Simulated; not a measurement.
# SnO2: convergence and level of theory in optics

How far do the settings move the optical read-outs of SnO2?

Main program and level: unnamed code; DFT, PBE, plane-wave PAW, default files, scalar-relativistic, independent-particle optical response without local fields.

Most raw output is cut from this account.

## Step 1: The structure

It takes space group Imma (No. 74, orthorhombic). The conventional cell has a = 6.498 Å, b = 6.829 Å, c = 6.828 Å, α = 90.00°, β = 90.00°, γ = 90.00°. Nearest to Sn lie 6 O at 2.09 Å. Nearest to Sn lie 6 O at 2.09 to 2.10 Å. Nearest to O lie 3 Sn at 2.09 to 2.10 Å. Nearest to O lie 3 Sn at 2.09 Å. Farther neighbours and most contacts between anions are not listed.

Coordinates:

```cif
data_structure
_symmetry_space_group_name_H-M 'P 1'
_symmetry_Int_Tables_number 1
_cell_length_a 5.8197
_cell_length_b 5.8197
_cell_length_c 5.8197
_cell_angle_alpha 112.130
_cell_angle_beta 108.153
_cell_angle_gamma 108.164
_cell_volume 151.49
loop_
_atom_site_label
_atom_site_type_symbol
_atom_site_fract_x
_atom_site_fract_y
_atom_site_fract_z
_atom_site_occupancy
Sn1 Sn 0.50000 0.00000 0.00000 1
Sn2 Sn 0.50000 0.50000 0.50000 1
Sn3 Sn 0.00360 0.75360 0.25000 1
Sn4 Sn 0.99640 0.24640 0.75000 1
O5 O 0.80650 0.80377 0.49728 1
O6 O 0.80650 0.30922 0.00272 1
O7 O 0.30244 0.24594 0.05649 1
O8 O 0.68944 0.24594 0.44350 1
O9 O 0.31056 0.75406 0.55649 1
O10 O 0.19350 0.69078 0.99728 1
O11 O 0.69756 0.75406 0.94351 1
O12 O 0.19350 0.19623 0.50272 1
```

## Step 2: Spectrum

The spectrum is a sum over vertical transitions between filled and empty bands at the fixed density, so many empty bands are needed.

Contents of input.yaml:

```yaml
crystal:
  lattice:
    - [-3.248897, 3.41447, 3.414021]
    - [3.248897, -3.41447, 3.414021]
    - [3.248897, 3.41447, -3.414021]
  atoms:
    - { symbol: Sn, position: [0.5, 0.0, 0.0] }
    - { symbol: Sn, position: [0.5, 0.5, 0.5] }
    - { symbol: Sn, position: [0.003599, 0.753599, 0.25] }
    - { symbol: Sn, position: [0.996401, 0.246401, 0.75] }
    - { symbol: O, position: [0.806496, 0.803774, 0.497278] }
    - { symbol: O, position: [0.806496, 0.309218, 0.002722] }
    - { symbol: O, position: [0.302435, 0.24594, 0.056495] }
    - { symbol: O, position: [0.689445, 0.24594, 0.443505] }
    - { symbol: O, position: [0.310555, 0.75406, 0.556495] }
    - { symbol: O, position: [0.193504, 0.690782, 0.997278] }
    - { symbol: O, position: [0.697565, 0.75406, 0.943505] }
    - { symbol: O, position: [0.193504, 0.196226, 0.502722] }
kpoints:
  mp_grid: { grid: [5, 5, 5] }
scf:
  occupations: { method: fixed }
hamiltonian:
  xc: pbe
  pseudopotentials: { kind: paw }
output:
  optics:
    e_range: [0, 14]
    de: 0.05
    sigma: 0.1
    nscf_kmesh: { grid: [6, 6, 6] }
    bands: { spectra_wanted_up_to: 14 }
```

On the command line:

```sh
$ dft run input.yaml --threads 4 --pin off --max-ram 8192MiB --backend cpu --events-out ev --progress --plain --runs-dir out
```

It took 84 s on 4 threads of Intel Xeon Platinum 8488C (Sapphire Rapids), shared host; peak memory 2.9 GiB; 5.2 min of CPU time.

Read-outs, printed or worked out from the files:

```
electronic dielectric constant ε∞, mean over x, y and z (by symmetry where fewer were run)                                                          : 4.981
absorption onset, first axis (α over 10⁴ cm⁻¹, or the direct gap if that lies higher)                                                               : 2.126 eV
main peak of Im epsilon, first axis                                                                                                                 : 8.352 eV
photocurrent from vertical transitions in a film 500 nm thick on a perfect mirror (two passes), AM1.5G, no front reflection, all carriers collected : 31.17 mA/cm²
least direct gap on the mesh                                                                                                                        : 0.6269 eV
bands summed                                                                                                                                        : 102
spectra valid up to                                                                                                                                 : 24.47 eV
program's estimate of the k-sum error in Im epsilon                                                                                                 : 0.09 %
electrons in the f-sum                                                                                                                              : 48.20
```

Table of Im ε by photon energy; read off at these points:

```csv
photon energy (eV),E ∥ x,E ∥ y,E ∥ z
0.50,0,1.9e-5,1.9e-5
1.00,1.7e-4,0.00925,0.00914
1.50,0.00861,0.861,0.867
2.00,0.144,1.30,1.30
2.50,0.526,1.34,1.34
3.00,1.54,1.37,1.37
3.50,1.88,1.40,1.40
4.00,2.10,1.42,1.42
4.50,2.28,1.46,1.47
5.00,2.53,1.73,1.73
5.50,3.03,3.21,3.20
6.00,3.69,3.42,3.40
6.50,3.66,5.25,5.26
7.00,4.25,2.72,2.72
7.50,5.01,2.75,2.76
8.00,8.14,2.38,2.38
8.35,9.06,2.52,2.52
8.50,7.59,3.30,3.31
9.00,5.42,4.48,4.48
9.20,5.33,4.94,4.94
9.30,5.27,4.93,4.95
9.50,5.05,4.45,4.42
10.00,3.97,3.01,3.01
10.50,2.63,2.24,2.24
11.00,2.02,2.66,2.66
11.50,1.56,2.07,2.06
12.00,2.31,2.07,2.08
12.50,2.38,2.11,2.11
13.00,3.56,3.20,3.13
13.50,2.52,3.97,3.89
14.00,2.88,4.07,4.05
```

The most distinct maxima of the Im ε (E ∥ x) lie at 8.35 and 13.05 eV, the highest at 8.35 eV. 

## Step 3: Functional LDA

The cell stays as it is, so only the potential changes with the functional.

This step: DFT, LDA, plane-wave PAW, default files, scalar-relativistic, independent-particle optical response without local fields.

Changes to input.yaml since step 2:

```diff
@@ -23,3 +23,3 @@
 hamiltonian:
-  xc: pbe
+  xc: lda
   pseudopotentials: { kind: paw }
```

Wall time 83 s (4 threads); peak memory 2.9 GiB; 5.1 min of CPU time.

This step gave:

```
electronic dielectric constant ε∞, mean over x, y and z (by symmetry where fewer were run)                                                          : 5.209
absorption onset, first axis (α over 10⁴ cm⁻¹, or the direct gap if that lies higher)                                                               : 2.008 eV
main peak of Im epsilon, first axis                                                                                                                 : 8.166 eV
photocurrent from vertical transitions in a film 500 nm thick on a perfect mirror (two passes), AM1.5G, no front reflection, all carriers collected : 35.45 mA/cm²
least direct gap on the mesh                                                                                                                        : 0.4783 eV
spectra valid up to                                                                                                                                 : 24.22 eV
electrons in the f-sum                                                                                                                              : 48.38
```

The runs together, line E ∥ x. The Im ε, E ∥ x by photon energy; read off at these points:

```csv
photon energy (eV),base run,functional LDA
1.000,1.7e-4,4.9e-4
1.250,5.2e-4,0.00228
1.500,0.00861,0.0284
1.750,0.0499,0.0943
2.000,0.144,0.239
2.250,0.313,0.426
2.500,0.526,0.785
2.750,1.18,1.41
3.000,1.54,1.68
3.250,1.74,1.87
3.500,1.88,2.02
3.750,2.00,2.12
4.000,2.10,2.22
4.250,2.19,2.31
4.500,2.28,2.42
4.750,2.40,2.57
5.000,2.53,2.73
5.250,2.73,3.01
5.500,3.03,3.45
5.750,3.51,3.87
6.000,3.69,3.75
6.250,3.59,3.71
6.500,3.66,3.80
6.750,3.81,4.05
7.000,4.25,4.84
7.250,4.28,5.38
7.500,5.01,6.16
7.750,5.99,8.09
8.000,8.14,8.83
8.150,8.72,9.14
8.250,8.78,8.69
8.350,9.06,7.20
8.500,7.59,6.19
8.750,5.84,5.70
9.000,5.42,5.54
9.250,5.30,5.51
9.500,5.05,3.97
9.750,3.74,3.95
10.000,3.97,3.28
10.250,3.01,2.82
10.500,2.63,2.55
10.750,2.39,2.22
11.000,2.02,1.85
11.250,1.63,1.55
11.500,1.56,1.91
11.750,1.98,2.14
12.000,2.31,2.44
12.250,2.17,2.51
12.500,2.38,2.76
12.750,2.79,3.44
12.850,3.02,3.74
13.000,3.56,3.47
13.050,3.61,3.35
13.250,3.15,2.79
13.500,2.52,2.66
13.750,2.57,2.98
14.000,2.88,2.25
```

ε∞ goes from 4.98 to 5.21, the least direct gap goes from 0.627 to 0.478 eV, the onset goes from 2.13 to 2.01 eV and the main peak goes from 8.35 to 8.17 eV, at about the same cost.

## Step 4: Functional r2SCAN

Against step 2, at the same geometry, the functional and the cutoff change.

One rung up from the GGA: a meta-GGA.

This step: DFT, r2SCAN, plane-wave PAW, default files, scalar-relativistic, independent-particle optical response without local fields.

Changes to input.yaml since step 3:

```diff
@@ -23,3 +23,3 @@
 hamiltonian:
-  xc: lda
+  xc: r2scan
   pseudopotentials: { kind: paw }
```

Total energies of two functionals don't compare. The cutoff isn't typed and follows the default for these files.

Elapsed: 2.6 min, on 4 threads; peak memory 3.4 GiB; 8.6 min of CPU time.

Read-outs, printed or worked out from the files:

```
electronic dielectric constant ε∞, mean over x, y and z (by symmetry where fewer were run)                                                          : 4.298
absorption onset, first axis (α over 10⁴ cm⁻¹, or the direct gap if that lies higher)                                                               : 2.761 eV
main peak of Im epsilon, first axis                                                                                                                 : 9.050 eV
photocurrent from vertical transitions in a film 500 nm thick on a perfect mirror (two passes), AM1.5G, no front reflection, all carriers collected : 13.40 mA/cm²
least direct gap on the mesh                                                                                                                        : 1.270 eV
spectra valid up to                                                                                                                                 : 25.68 eV
program's estimate of the k-sum error in Im epsilon                                                                                                 : 0.1 %
electrons in the f-sum                                                                                                                              : 49.72
```

The runs together, line E ∥ x. Im ε, E ∥ x against photon energy; read off at these points:

```csv
photon energy (eV),base run,functional r2SCAN
1.00,1.7e-4,0
1.50,0.00861,1.3e-5
2.00,0.144,6.5e-4
2.50,0.526,0.0510
3.00,1.54,0.305
3.50,1.88,1.18
4.00,2.10,1.54
4.50,2.28,1.76
5.00,2.53,1.93
5.50,3.03,2.14
6.00,3.69,2.46
6.50,3.66,3.21
7.00,4.25,3.25
7.50,5.01,3.56
8.00,8.14,3.75
8.35,9.06,5.09
8.50,7.59,5.75
9.00,5.42,8.10
9.50,5.05,5.18
10.00,3.97,4.93
10.50,2.63,3.66
11.00,2.02,2.81
11.50,1.56,2.28
12.00,2.31,1.47
12.50,2.38,1.58
13.00,3.56,1.92
13.50,2.52,2.30
14.00,2.88,3.26
```

ε∞ goes from 4.98 to 4.30, the least direct gap goes from 0.627 to 1.27 eV, the onset goes from 2.13 to 2.76 eV and the main peak goes from 8.35 to 9.05 eV, at 1.8 times the base run's time.

## Step 5: Static response with local fields, r2SCAN

Perturbation theory gives the static response with local fields and the functional's kernel, and it needs no empty bands.

This step: DFT, r2SCAN, plane-wave PAW, default files, scalar-relativistic, static field response by perturbation theory with local fields.

Changes to input.yaml since step 4:

```diff
@@ -25,8 +25,2 @@
   pseudopotentials: { kind: paw }
-output:
-  optics:
-    e_range: [0, 14]
-    de: 0.05
-    sigma: 0.1
-    nscf_kmesh: { grid: [6, 6, 6] }
-    bands: { spectra_wanted_up_to: 14 }
+dielectric: {}
```

It took 5.3 min on 4 threads; peak memory 4.7 GiB.

Numbers from this step:

* electronic dielectric constant ε∞, mean over x, y and z (by symmetry where fewer were run): 4.352

ε∞ with local fields:

```
4.59 0.00 0.00
0.00 4.24 0.00
0.00 0.00 4.24
```

Diagonal elements. Born, by row:

```csv
atom,Z*xx (e),Z*yy (e),Z*zz (e)
Sn1,4.575,3.683,4.662
Sn2,4.575,3.683,4.662
Sn3,4.575,4.66,3.686
Sn4,4.575,4.66,3.686
O5,-2.287,-1.337,-2.837
O6,-2.287,-1.337,-2.837
O7,-2.288,-2.834,-1.337
O8,-2.288,-2.834,-1.337
O9,-2.288,-2.834,-1.337
O10,-2.287,-1.337,-2.837
O11,-2.288,-2.834,-1.337
O12,-2.287,-1.337,-2.837
```

The principal values of the ε∞ with local fields are 4.24, 4.24 and 4.59.

## Step 6: Runs side by side

Missteps, static runs and runs along another axis are left out of this table.

Times are for 4 threads of Intel Xeon Platinum 8488C (Sapphire Rapids), shared host. The series side by side:

```csv
no.,run,least direct gap on the mesh (eV),"electronic dielectric constant ε∞, mean over x, y and z (by symmetry where fewer were run)","absorption onset, first axis (α over 10⁴ cm⁻¹, or the direct gap if that lies higher) (eV)","main peak of Im epsilon, first axis (eV)",time,memory (GiB)
1,spectrum,0.6269,4.981,2.126,8.352,84 s,2.9
2,functional LDA,0.4783,5.209,2.008,8.166,83 s,2.9
3,functional r2SCAN,1.270,4.298,2.761,9.050,2.6 min,3.4
```

## Step 7: Results

```yaml
electronic_dielectric_constant_eps_infinity_mean_over_x_y_and_z_by_symmetry_where_fewer_were_run_independent_particles: 4.98
absorption_onset_first_axis_alpha_over_1e4_cm_minus1_or_the_direct_gap_if_that_lies_higher: 2.13 eV
main_peak_of_im_epsilon_first_axis: 8.35 eV
photocurrent_from_vertical_transitions_in_a_film_500_nm_thick_on_a_perfect_mirror_two_passes_am1p5g_no_front_reflection_all_carriers_collected: 31.2 mA/cm²
electronic_dielectric_constant_eps_infinity_mean_over_x_y_and_z_by_symmetry_where_fewer_were_run_static_response_with_local_fields_r2scan: 4.35
```

ε∞ moves most in “functional r2SCAN” (-14 %) and “functional LDA” (+5 %). The absorption coefficient passes 10⁴ cm⁻¹ only at 2.13 eV, 1.50 eV above the least direct gap: the lowest transitions are weak or forbidden for this polarisation, or few states take part. Across the runs of step 6 the least direct gap on the mesh runs from 0.478 eV (functional LDA) to 1.27 eV (functional r2SCAN), while the wall time spans a factor of 1.9. In the base spectrum excitons and phonon-assisted transitions are missing, and so are local fields; PBE gaps are as a rule too small, which pulls the onset down and ε∞ up. In the base run ε includes the program's bounded estimate of what the bands above those summed add. Spin-orbit coupling is left out although heavy atoms are present.

[Logs are printed without paths, hosts, clocks, repeated set-up lines and the standing remarks that a program may print on its own settings, such as how far it seeks lower states.]

[Hosts, paths, dates, database ids (printed as entryN), source tags and the programs' standing remarks are cut or masked in the printed files.]
